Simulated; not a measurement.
# W_Na (+5) in a 56-atom cell of Na2WO4 (Fd-3m), part 2 of 2

One charge state (+5) of a antisite in Na2WO4 (Fd-3m), run in a cell of 56 host atoms with 1 Na taken out and 1 W put in.

Plane-wave PAW DFT, PBEsol; relaxation and single points of a defect supercell at fixed charge in a uniform background.

So far: Starting point; Geometry, PBEsol.

**3. Levels and charges at this geometry**

Level of this step: plane-wave PAW DFT, PBEsol; single point of a charged defect supercell on the structure relaxed with PBEsol.

Defect states can disperse in a cell of this size, so the energy is taken again at a 2×2×2 shifted mesh, on the relaxed structure. This run also reports how far each state near the gap is spread, and the spin density at the nuclei.

The sampling is now a 2×2×2 shifted mesh.

qp5_M2.point/input.yaml reads:

```yaml
crystal:
  checkpoint: "../qp5_M2.relax.run"
  host: checkpoint
total_charge: 5
basis:
  ecutwfc: 420
  xc_grid: 2
hamiltonian:
  xc: pbesol
kpoints:
  mp_grid: { grid: [2, 2, 2], shift: [0.5, 0.5, 0.5] }
magnetization:
  spin_polarized: true
  initial_magnetization: 2
  spin_locking: { lock_magnetization: hard }
scf:
  occupations: { method: fermi_dirac, width: 0.01 }
  max_iter: 60
output:
  forces: true
  eigenvalues: true
  charged_corrections:
    epsilon: 2.87
    static_epsilon: 6.09
    defect_position: [0.875, 0.375, 0.625]
  eigenstates: { localisation: true }
  populations: true
  efg: {}
checkpoint:
  read: "../qp5_M2.relax.run"
  write: "../qp5_M2.point.run"
  compress: false
  write_wavefunctions: false
  write_every: 100000
```

Launch:

```console
> dft run input.yaml --threads 4 --pin off --max-ram 7536MiB --backend cpu --events-out ev --progress --plain --runs-dir out
```

Numbers of over 12 decimals in the logs are rounded to 6 here.

Log:

```text
[...]
crystal.checkpoint: the structure is that of <dir>, a `relax` run, at its step 8: its result, under pbesol at a charge of 5 e; 56 atoms read, 0 with a starting moment; crystal.structure_sha256 for this input is
W: output.efg is read without spin–orbit coupling, which moves field gradients at and beside such atoms by some per cent and up to a factor of two; PAW files take it under magnetization.noncollinear and magnetization.spin_orbit
[...]
Crystal: 56 atoms, lattice volume = 755.835 Å³
Basis set: ecut = 420 eV, 14771 PW (Γ), exchange–correlation on 128×128×128 points (8 copies of the dense FFT grid, shifted against one another)
Bands: 281, of which v1, the nominal top of the filled ones, is band 224 counted from 1 (223 counted from 0)
Symmetry: 1 space group operations
[...]
k-points: 4 of 8 (time reversal used)
[...]
Stability of the state it starts from, as read at its close in the collinear treatment: not read negative (Ritz values of 1 − χ₀K, real part plus size of imaginary part, from 0.96 to 1.0, by its mixing steps under no symmetry); [...]
Starting moments: Σ|m| = 2 μB on 56 of 56 sites; this step starts from the density that it was given
[...]
iter 1 solved again at ethr=6.69e-6 eV; its pass at ethr=3.10e-3 eV (dr2=3.00e-2 eV) is discarded
SCF iter   1: F=—  HF=-132465.123891 eV  |F-HF|=—  |Δ(HF+E_count)|=         —  Δρ=2.18e-3 (↑5.20e-5 ↓2.18e-3)  dr2=2.78e-2  dr2_m=8.24e-3  M=2.000 μB ∫|m|=2.239 μB  β_m=0.30  ethr=6.69e-6  ⟨swp⟩=5.0  Hψ=12626  notcnv=0
[...]
spin=Collinear: Kerker preconditioning applied to the charge; magnetization (m = ρ↑ − ρ↓) channel mixes plain (no charge-response kernel on spin).
SCF iter   2: F=—  HF=-132465.123683 eV  |F-HF|=—  |Δ(HF+E_count)|=   2.08e-4  Δρ=1.56e-3 (↑2.54e-4 ↓1.56e-3)  dr2=1.11e-2  dr2_m=4.18e-3  M=2.000 μB ∫|m|=2.236 μB  β_m=0.34  ethr=6.21e-6  ⟨swp⟩=2.0  Hψ=2893  notcnv=0
[...]
SCF iter  24: F=-132465.125421 eV  HF=-132465.125421 eV  |F-HF|=5.21e-9  |Δ(HF+E_count)|=  4.66e-10  Δρ=6.81e-7 (↑2.43e-7 ↓6.81e-7)  dr2=7.17e-9  dr2_m=7.69e-10  M=2.000 μB ∫|m|=2.232 μB  ethr=4.41e-12  ⟨swp⟩=2.4  Hψ=4020  notcnv=0
SCF 1 converged in 24 iterations: F = -132465.125421 eV  dr2 = 7.17e-9
[...]
SCF converged after 24 iterations
[...]
Magnetization: 2.0000 μB (225.0000 up, 223.0000 down)
Absolute magnetization: 2.2387 μB (∫|ρ↑−ρ↓|, with the PAW one-centre terms)
[...]
Per-site moments (μB) at R_I (Å): [(0.000147702, 0.954588), (0.00036708, 0.976252), (0.000144925, 0.954349), [... 53 left out ...]
Free energy (F): -132465.125421 eV
[...]
Internal energy: -132465.111579 eV  (E = F + TS)
E sigma→0 (E₀):  -132465.118500 eV
Entropy (-TS):   -0.013842 eV (-0.247 meV/atom)
Fermi energy:    5.911751 (↑ 7.264650, ↓ 4.721687) eV
[...]
--- Forces (eV/Å), atoms counted from 1 ---
  atom   1  Na     0.00463784     0.01012509     0.00043484
  atom   2  Na     0.00428420    -0.00496547     0.00588942
  atom   3  Na    -0.00510002    -0.00943633     0.00014605
  [... 4 atoms left out ...]
  atom   8  Na     0.00758474    -0.00370320    -0.00074750
  [... 2 atoms left out ...]
  atom  11  W      0.00035928    -0.00179445     0.00083571
  [... 2 atoms left out ...]
  atom  14  Na     0.00489331    -0.00354322    -0.00674894
  [... 13 atoms left out ...]
  atom  28  O     -0.00926899     0.02574477     0.00783284
  atom  29  O     -0.02239433     0.00550624    -0.00713670
  [... 9 atoms left out ...]
  atom  39  O     -0.00413014    -0.00009702     0.00232919
  [... 3 atoms left out ...]
  atom  43  O      0.00862858    -0.02375751    -0.00737148
  [... 3 atoms left out ...]
  atom  47  O      0.02339429    -0.00540791     0.00817624
  [... 7 atoms left out ...]
  atom  55  O      0.00227864    -0.00041387    -0.00444387
  [... 1 atom left out ...]
  max |Σ_I F_I| component: 6.94e-5 eV/Å
--- PAW observables at the nuclei: V_zz in 10²¹ V/m², potentials from the cell's mean, atoms counted from 1 ---
  [... 4 lines on atoms farther from the defect left out ...]
  atom   3  Na V_zz =    +0.735712   η = 0.7286   by run symmetry: allowed
            electrostatic potential = -980.363178 V   contact ρ = 5875.764694 e/Å³   contact ρ_s (e/Å³): all electrons +0.000112, valence +0.000247
  [... 8 lines on atoms farther from the defect left out ...]
  atom   8  Na V_zz =    +0.725557   η = 0.7166   by run symmetry: allowed
[...]
atom  11  W  V_zz =    -9.939607   η = 0.0501   by run symmetry: allowed
[...]
atom  14  Na V_zz =    +0.733907   η = 0.7473   by run symmetry: allowed
[...]
atom  28  O  V_zz =    +4.917372   η = 0.0597   by run symmetry: allowed
[...]
atom  29  O  V_zz =    +4.948676   η = 0.0708   by run symmetry: allowed
[...]
atom  39  O  V_zz =    +4.926335   η = 0.0602   by run symmetry: allowed
[...]
atom  43  O  V_zz =    +4.916759   η = 0.0595   by run symmetry: allowed
[...]
atom  47  O  V_zz =    +4.948532   η = 0.0707   by run symmetry: allowed
[...]
atom  55  O  V_zz =    +4.926427   η = 0.0598   by run symmetry: allowed
[...]
--- Charged-cell corrections in eV (Makov–Payne, q = +5.000 e, ε = 2.870 of the electrons, 6.090 with the ions) ---
[...]
E_corr1          = +19.534803  (monopole, q²α_M/2εL)
  F Makov-Payne    = n/a  (the rows are of the electrons' constant alone; dft place-levels tells what screens the charge)
[...]
--- Band table (eV; the first three rows and the last of 8) ---
[...]
[... further k-points left out ...]
--- Löwdin populations: 56 sites ---
  site symbol       q [e]    m [muB]
     0     Na      8.2426     0.0001
     1     Na      8.2453    -0.0009
     2     Na      8.2427     0.0001
  [... 4 atoms left out ...]
     7     Na      8.2424     0.0001
  [... 2 atoms left out ...]
    10      W     12.2632     0.7693
  [... 2 atoms left out ...]
    13     Na      8.2425     0.0001
  [... 13 atoms left out ...]
    27      O      6.6804     0.0122
    28      O      6.6808     0.0129
  [... 9 atoms left out ...]
    38      O      6.6806     0.0124
  [... 3 atoms left out ...]
    42      O      6.6804     0.0122
  [... 3 atoms left out ...]
    46      O      6.6808     0.0129
  [... 7 atoms left out ...]
    54      O      6.6807     0.0124
  [... 1 atom left out ...]
  spilling = 0.004211 (of n_electrons = 448.000000)
```

It took 3.2 min on 4 threads of Arm Neoverse V2, shared host; peak memory 4.3 GiB.

Under PBEsol at a 2×2×2 shifted mesh the largest force component on this structure is 0.09 eV/Å.

States next to the filling edge at the first k-point, on the run's own zero (eigenstates.tsv). The participation number counts the atoms that a state is spread over, of 56; bands count from 0.

| spin | band | energy (eV) | occupation | participation | largest share on | share |
| --- | --- | --- | --- | --- | --- | --- |
| down | 217 | 4.587 | 1.00 | 15.4 | O26 | 0.14 |
| down | 218 | 4.622 | 1.00 | 25.5 | O37 | 0.06 |
| down | 219 | 4.626 | 1.00 | 15.7 | O54 | 0.14 |
| down | 220 | 4.648 | 1.00 | 14.5 | O48 | 0.11 |
| down | 221 | 4.701 | 0.89 | 20.3 | O51 | 0.09 |
| down | 222 | 4.706 | 0.82 | 12.8 | O54 | 0.12 |
| down | 223 | 4.733 | 0.25 | 10.0 | O30 | 0.13 |
| down | 224 | 7.671 | 0.00 | 3.8 | W11 | 0.50 |
| down | 225 | 7.682 | 0.00 | 3.8 | W11 | 0.50 |
| down | 226 | 8.044 | 0.00 | 3.4 | W11 | 0.53 |
| down | 227 | 9.375 | 0.00 | 12.9 | W20 | 0.16 |
| up | 219 | 4.544 | 1.00 | 23.8 | O34 | 0.06 |
| up | 220 | 4.549 | 1.00 | 21.2 | O27 | 0.07 |
| up | 221 | 4.599 | 1.00 | 20.4 | O27 | 0.06 |
| up | 222 | 4.625 | 1.00 | 21.6 | O42 | 0.07 |
| up | 223 | 4.638 | 1.00 | 22.3 | O35 | 0.08 |
| up | 224 | 7.096 | 1.00 | 3.2 | W11 | 0.55 |
| up | 225 | 7.436 | 0.00 | 3.7 | W11 | 0.51 |
| up | 226 | 7.448 | 0.00 | 3.7 | W11 | 0.51 |
| up | 227 | 9.325 | 0.00 | 12.9 | W20 | 0.16 |
| up | 228 | 9.329 | 0.00 | 13.2 | W19 | 0.12 |
| up | 229 | 9.523 | 0.00 | 20.1 | W17 | 0.08 |

Löwdin populations of the atoms near the centre, and their excess over far atoms of the same element, which can also hold differences between inequivalent host sites (the log counts sites from 0):

| atom | distance from the centre (Å) | electrons | excess |
| --- | --- | --- | --- |
| W11 | 0.01 | 12.263 | 0.088 |
| O28 | 1.98 | 6.680 | 0.041 |
| O55 | 1.99 | 6.681 | 0.041 |
| O39 | 1.99 | 6.681 | 0.041 |
| O47 | 1.99 | 6.681 | 0.041 |
| O29 | 1.99 | 6.681 | 0.041 |
| O43 | 2.00 | 6.680 | 0.041 |
| Na14 | 3.36 | 8.243 | 0.001 |

The largest moments in the atoms' spheres: W11 0.40, O26 0.11, O54 0.11, O41 0.11, O38 0.11, O30 0.10 μB.

Contact couplings A = (2/3) μ0 ge μB gN μN ρs / (2S h), for each element's most abundant magnetic isotope:

| atom | isotope | distance from the centre (Å) | contact spin density (e/Å³) | A (MHz) |
| --- | --- | --- | --- | --- |
| W11 | 183W | 0.01 | -1.23 | -17.2 |
| W18 | 183W | 5.91 | -0.746 | -10.4 |
| W23 | 183W | 5.92 | -0.746 | -10.4 |
| W24 | 183W | 3.61 | 0.513 | 7.2 |
| W17 | 183W | 3.62 | 0.513 | 7.2 |
| W19 | 183W | 3.62 | 0.494 | 6.9 |
| W22 | 183W | 3.61 | 0.492 | 6.9 |
| W21 | 183W | 3.62 | 0.489 | 6.8 |
| W20 | 183W | 3.61 | 0.488 | 6.8 |
| O47 | 17O | 1.99 | 0.0603 | -2.7 |

**4. Outcome**

| Quantity | Value |
| --- | --- |
| charge | +5 |
| total moment | 2.00 μB, locked in the input |
| energy over the lowest state of this charge, uncorrected | 2.05 eV |
| energy gained in the first finished relaxation of this state as set up | 9.96 eV, from the randomly displaced start |
| largest displacement from the ideal sites | 0.40 Å |
| neighbours of W11 | O 1.99, O 1.99, O 1.99, O 1.99, O 1.99, O 1.99 Å |
| move of W11 off its site | 0.00 Å |
| states at the filling edge | filled in part |
| largest moment in an atom's sphere | 0.40 μB on W11 |

What this shows: At charge +5 the cell relaxes by 9.96 eV from its start (a figure that depends in part on that start) in its first finished relaxation; after the last one (PBEsol) atoms stand up to 0.40 Å from the ideal sites. Another run of this charge, with another spin or start, lies 2.05 eV lower under PBEsol at a 2×2×2 shifted mesh, so this is not the ground state. The energy fell by 9.963 eV from the randomly displaced start; against the sites as typed, O28 ends farthest off, by 0.40 Å, once the mean shift is taken out. Under PBEsol at a 2×2×2 shifted mesh, some levels at the filling edge are filled in part, under a smearing of 0.01 eV. What this leaves open: PBEsol makes the gap too small and tends to spread out bound carriers; spin–orbit coupling, which can matter with heavy atoms, is left out.

[Logs are printed without paths, hosts, clocks, repeated set-up lines and the standing remarks that a program may print on its own settings, such as how far it seeks lower states.]

[Hosts, paths, dates, database ids (printed as entryN), source tags and the programs' standing remarks are cut or masked in the printed files.]

[A defect's name tells the site on which it was built; relaxed atoms can leave that site.]

[For some hosts the program warned that the k-mesh of the response run may be too coarse for force constants and the static dielectric constant; such warnings are not shown here.]
